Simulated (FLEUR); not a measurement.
# E(M) of GaNi, part 2 of 2

Aim: the energy of GaNi as a function of its total spin moment.

FLEUR MaX-R8.1; PBE; all-electron FLAPW, Dirac cores, scalar-relativistic bands.

So far. Step 2 (The free run): After 23 cycles the seed has died away: no moment is left. Step 3 (No spin polarisation): Its energy lies -0.0 meV a cell from the free run's.

The database entry behind the starting cell differs from later determinations by our own check (about 0.2 % long), so it need not match the best structure at ambient conditions.

### 4. Moment fixed at 0.075 μB

Two Fermi energies hold the total moment; the run starts from the free run's density.

inp.xml

```
<?xml version="1.0" encoding="UTF-8" standalone="no"?>
<fleurInput fleurInputVersion="0.39">
   <comment>
      GaNi
   </comment>
   <calculationSetup>
      <cutoffs Kmax="3.6" Gmax="10.8" GmaxXC="10.8" numbands="0"/>
      <scfLoop itmax="120" minDistance="0.00002" maxIterBroyd="15" imix="Anderson" alpha="0.05" precondParam="0.0" spinf="2.0" sdNocoIR="T"/>
      <coreElectrons ctail="T" frcor="F" kcrel="0" coretail_lmax="0"/>
      <xcFunctional name="pbe" relativisticCorrections="F"/>
      <magnetism jspins="2" fixed_moment="0.075"/>
      <soc l_soc="F" theta="0.0" phi="0.0" spav="F"/>
      <expertModes spex="0" secvar="F"/>
      <geometryOptimization l_f="F" forcealpha="1.0" forcemix="BFGS" epsdisp="0.00001" epsforce="0.00001"/>
      <ldaU l_linMix="F" mixParam="0.05" spinf="1.0"/>
   </calculationSetup>
   <cell>
      <bzIntegration valenceElectrons="31.0" mode="hist" fermiSmearingEnergy="0.00183747">
         <kPointListSelection listName="default-1"/>
         <xi:include xmlns:xi="http://www.w3.org/2001/XInclude" href="kpts.xml"> </xi:include>
      </bzIntegration>
      <xi:include xmlns:xi="http://www.w3.org/2001/XInclude" href="sym.xml"> </xi:include>
      <bulkLattice scale="1.0">
         <bravaisMatrix>
            <row-1>    5.4537495955955997     0.0000000000000000     0.0000000000000000</row-1>
            <row-2>    0.0000000000000000     5.4537495955955997     0.0000000000000000</row-2>
            <row-3>    0.0000000000000000     0.0000000000000000     5.4537495955955997</row-3>
         </bravaisMatrix>
      </bulkLattice>
   </cell>
   <atomSpecies>
      <species name="Gallium (Ga)" element="Ga" atomicNumber="31">
         <mtSphere radius="2.3" gridPoints="761" logIncrement="0.016"/>
         <atomicCutoffs lmax="8" lnonsphr="6"/>
         <electronConfig flipSpins="F">
            <coreConfig>(1s1/2) (2s1/2) (2p1/2) (2p3/2) (3s1/2) (3p1/2) (3p3/2)</coreConfig>
            <valenceConfig>(4s1/2) (3d3/2) (3d5/2) (4p1/2) (4p3/2)</valenceConfig>
            <stateOccupation state="(4p1/2)" spinUp="0.166667" spinDown="0.166667"/>
            <stateOccupation state="(4p3/2)" spinUp="0.333333" spinDown="0.333333"/>
         </electronConfig>
         <energyParameters s="4" p="4" d="3" f="4"/>
      </species>
      <species name="Nickel (Ni1.001" element="Ni" atomicNumber="28">
         <mtSphere radius="2.3" gridPoints="761" logIncrement="0.016"/>
         <atomicCutoffs lmax="8" lnonsphr="6"/>
         <electronConfig flipSpins="F">
            <coreConfig>(1s1/2) (2s1/2) (2p1/2) (2p3/2)</coreConfig>
            <valenceConfig>(3s1/2) (3p1/2) (3p3/2) (4s1/2) (3d3/2) (3d5/2)</valenceConfig>
            <stateOccupation state="(3d3/2)" spinUp="1.6" spinDown="1.6"/>
            <stateOccupation state="(3d5/2)" spinUp="2.9005" spinDown="1.8995"/>
         </electronConfig>
         <energyParameters s="4" p="4" d="3" f="4"/>
         <lo type="SCLO" l="0" n="3" eDeriv="0"/>
         <lo type="SCLO" l="1" n="3" eDeriv="0"/>
      </species>
   </atomSpecies>
   <atomGroups>
      <atomGroup species="Gallium (Ga)">
         <relPos label="                   1">.0000000000 .0000000000 .0000000000</relPos>
         <force calculate="T" relaxXYZ="TTT"/>
      </atomGroup>
      <atomGroup species="Nickel (Ni1.001">
         <relPos label="                   2">1.000/2.000 1.000/2.000 1.000/2.000</relPos>
         <force calculate="T" relaxXYZ="TTT"/>
      </atomGroup>
   </atomGroups>
   <output dos="F" band="F" slice="F">
      <bandDOS minEnergy="-.5*Htr" maxEnergy="0.5*Htr" sigma="0.015" storeEVData="T"/>
      <plotting iplot="0" polar="F">
         <plot TwoD="T" vec1="  1.0  0.0  0.0" vec2="  0.0  1.0  0.0" vec3="  0.0  0.0  1.0" zero="  0.0  0.0  0.0" file="plot"/>
      </plotting>
      <moessbauerParams electricFieldGradient="F" isomerShift="F" coreHyperfine="F" valenceHyperfine="F"/>
   </output>
</fleurInput>
```

Started as:

```sh
OMP_NUM_THREADS=1 mpirun -n 4 fleur_MPI > fleur.log
```

The log of the run:

```text
[banner, memory and clock lines left out]
Welcome to FLEUR        (www.flapw.de)
      MaX-Release 8.1          (www.max-centre.eu)

 ========== k-point set info ==========
 Selected k-point list: default-1
 k-point list type: mesh
 12 x 12 x 12
 Number of k points: 84

 [... set-up left out ...]
 Iteration:     1   Distance:       1.59113372 me/bohr^3
 Iteration:     2   Distance:       1.52270850 me/bohr^3
 Iteration:     3   Distance:       0.09005035 me/bohr^3
 Iteration:     4   Distance:       0.07861837 me/bohr^3
 Iteration:     5   Distance:       0.01761988 me/bohr^3
 Iteration:     6   Distance:       0.01349800 me/bohr^3
 Iteration:     7   Distance:       0.00315587 me/bohr^3
 Iteration:     8   Distance:       0.00102265 me/bohr^3
 Iteration:     9   Distance:       0.00087898 me/bohr^3
 Iteration:    10   Distance:       0.00021393 me/bohr^3
 Iteration:    11   Distance:       0.00002496 me/bohr^3
 Iteration:    12   Distance:       0.00002120 me/bohr^3
 Iteration:    13   Distance:       0.00000455 me/bohr^3

 ********************************************************************
 Run finished successfully
 Stop message:
   all done
 ********************************************************************

--- out.xml (last complete iteration) ---
<iteration numberForCurrentRun="   13" overallNumber="   36">
         [... left out ...]
         <bandgap value="0.1443086432" units="eV"/>
         <sumValenceSingleParticleEnergies value="-8.6863875052" units="Htr"/>
         <bandgap value="0.0949389602" units="eV"/>
         <sumValenceSingleParticleEnergies value="-17.3798817614" units="Htr"/>
         <FermiEnergy value="0.3669391615" units="Htr"/>
         <FixedTotalMoment fermiEnergyUp="0.3708306379" fermiEnergyDown="0.3669391615" units="Htr"/>
         [... left out ...]
         <magneticMomentsInMTSpheres units="muBohr">
            <globalMagMoment atomType="1" vec="0.00000   0.00000   0.00761"/>
            <globalMagMoment atomType="2" vec="0.00000   0.00000   0.06086"/>
         </magneticMomentsInMTSpheres>
         [... left out ...]
         <totalEnergy value="    -3464.9731224068" units="Htr">
            <sumOfEigenvalues value="    -1982.7613403231">
               <coreElectrons value="-1965.3814585617"/>
               <valenceElectrons value="-17.3798817614"/>
            </sumOfEigenvalues>
         [... left out ...]
            <freeEnergy value="-3464.9733892876"/>
            <extrapolationTo0K value="-3464.9732558472"/>
         </totalEnergy>
         <densityConvergence units="me/bohr^3">
            <chargeDensity spin="1" distance="0.0000026214"/>
            <chargeDensity spin="2" distance="0.0000035074"/>
            <overallChargeDensity distance="0.0000045497"/>
            <spinDensity distance="0.0000042008"/>
         </densityConvergence>
      </iteration>
```

The job ended after 7.9 s (4 MPI ranks of Intel Xeon Platinum 8375C at 2.90GHz (Ice Lake), shared host; peak memory 0.2 GiB).

Read from the output:

```
magnetization : 0.075 μB
```

Its energy lies +1.8 meV a cell from the free run's.

### 5. Moment fixed at 0.15 μB

inp.xml: that of step 4 with these lines changed.

```diff
@@ -10,3 +10,3 @@
       <xcFunctional name="pbe" relativisticCorrections="F"/>
-      <magnetism jspins="2" fixed_moment="0.075"/>
+      <magnetism jspins="2" fixed_moment="0.15"/>
       <soc l_soc="F" theta="0.0" phi="0.0" spav="F"/>
```

The log of the run:

```text
[banner, memory and clock lines left out]
Welcome to FLEUR        (www.flapw.de)
      MaX-Release 8.1          (www.max-centre.eu)

 ========== k-point set info ==========
 Selected k-point list: default-1
 k-point list type: mesh
 12 x 12 x 12
 Number of k points: 84

 [... set-up left out ...]
 Iteration:     1   Distance:       3.18076572 me/bohr^3
 Iteration:     2   Distance:       3.04354554 me/bohr^3
 Iteration:     3   Distance:       0.29767408 me/bohr^3
 Iteration:     4   Distance:       0.15899272 me/bohr^3
 Iteration:     5   Distance:       0.06839864 me/bohr^3
[...]
<sumOfEigenvalues value="    -1982.7632204330">
               <coreElectrons value="-1965.3815349584"/>
               <valenceElectrons value="-17.3816854746"/>
            </sumOfEigenvalues>
         [... left out ...]
            <freeEnergy value="-3464.9731522660"/>
            <extrapolationTo0K value="-3464.9730255424"/>
         </totalEnergy>
         <densityConvergence units="me/bohr^3">
            <chargeDensity spin="1" distance="0.0000029408"/>
            <chargeDensity spin="2" distance="0.0000029985"/>
            <overallChargeDensity distance="0.0000032361"/>
            <spinDensity distance="0.0000049806"/>
         </densityConvergence>
      </iteration>
```

Elapsed: 7.9 s, on 4 MPI ranks; peak memory 0.2 GiB; 31 s of CPU time.

This step gave:

```yaml
magnetization: 0.15 μB
```

Its energy lies +8.3 meV a cell from the free run's.

### 6. Moment fixed at 0.225 μB

inp.xml: that of step 5 with these lines changed.

```diff
@@ -10,3 +10,3 @@
       <xcFunctional name="pbe" relativisticCorrections="F"/>
-      <magnetism jspins="2" fixed_moment="0.15"/>
+      <magnetism jspins="2" fixed_moment="0.225"/>
       <soc l_soc="F" theta="0.0" phi="0.0" spav="F"/>
```

The log of the run:

```text
[banner, memory and clock lines left out]
Welcome to FLEUR        (www.flapw.de)
      MaX-Release 8.1          (www.max-centre.eu)

 ========== k-point set info ==========
 Selected k-point list: default-1
 k-point list type: mesh
 12 x 12 x 12
 Number of k points: 84

 [... set-up left out ...]
 Iteration:     1   Distance:       4.70028548 me/bohr^3
 Iteration:     2   Distance:       4.49620556 me/bohr^3
 Iteration:     3   Distance:       0.72171367 me/bohr^3
 Iteration:     4   Distance:       0.24099674 me/bohr^3
 Iteration:     5   Distance:       0.16665828 me/bohr^3
[...]
<sumOfEigenvalues value="    -1982.7645709878">
               <coreElectrons value="-1965.3804846179"/>
               <valenceElectrons value="-17.3840863700"/>
            </sumOfEigenvalues>
         [... left out ...]
            <freeEnergy value="-3464.9726969290"/>
            <extrapolationTo0K value="-3464.9725583150"/>
         </totalEnergy>
         <densityConvergence units="me/bohr^3">
            <chargeDensity spin="1" distance="0.0000042340"/>
            <chargeDensity spin="2" distance="0.0000061990"/>
            <overallChargeDensity distance="0.0000070583"/>
            <spinDensity distance="0.0000079303"/>
         </densityConvergence>
      </iteration>
```

The job ended after 8.4 s (4 MPI ranks; peak memory 0.2 GiB; 33 s of CPU time).

This step gave:

* magnetization: 0.225 μB

Its energy lies +20.7 meV a cell from the free run's.

### 7. All moments

The other moments were run in the same way.

Table of energy over the lowest by total spin moment:

| total spin moment (μB a cell) | energy over the lowest (meV a cell) |
| --- | --- |
| 0.000 | 0 |
| 0.000 | 0.00226 |
| 0.075 | 1.85 |
| 0.150 | 8.30 |
| 0.225 | 20.7 |
| 0.300 | 38.5 |
| 0.375 | 60.5 |
| 0.450 | 86.8 |
| 0.525 | 120 |
| 0.600 | 161 |

Moment, largest sphere moment against total spin moment:

```
total spin moment (μB a cell)  moment, largest sphere moment (μB)
                        0.000                                   0
                        0.000                                   0
                        0.075                              0.0609
                        0.150                               0.122
                        0.225                               0.181
                        0.300                               0.240
                        0.375                               0.297
                        0.450                               0.353
                        0.525                               0.407
                        0.600                               0.462
```

### 8. Results

- moment of the free run: 2.0e-7 μB a cell
- moment of the lowest point: 0 μB a cell
- energy of the spinless run: 0 meV a cell over the lowest

What this shows: The curve is lowest at zero moment. The free run fell to the same state without moments. Opposed orders, which also have no total moment, were not run.

[Logs and program files are shortened in this print: banners, set-up blocks, solver, clock and traceback lines can be left out without a mark of their own.]

[Logs are printed without paths, hosts, clocks, repeated set-up lines and the standing remarks that a program may print on its own settings, such as how far it seeks lower states.]

[Hosts, paths, dates, database ids (printed as entryN), source tags and the programs' standing remarks are cut or masked in the printed files.]

[Where a cell is said to come from a database of computed structures, the database is the Materials Project.]
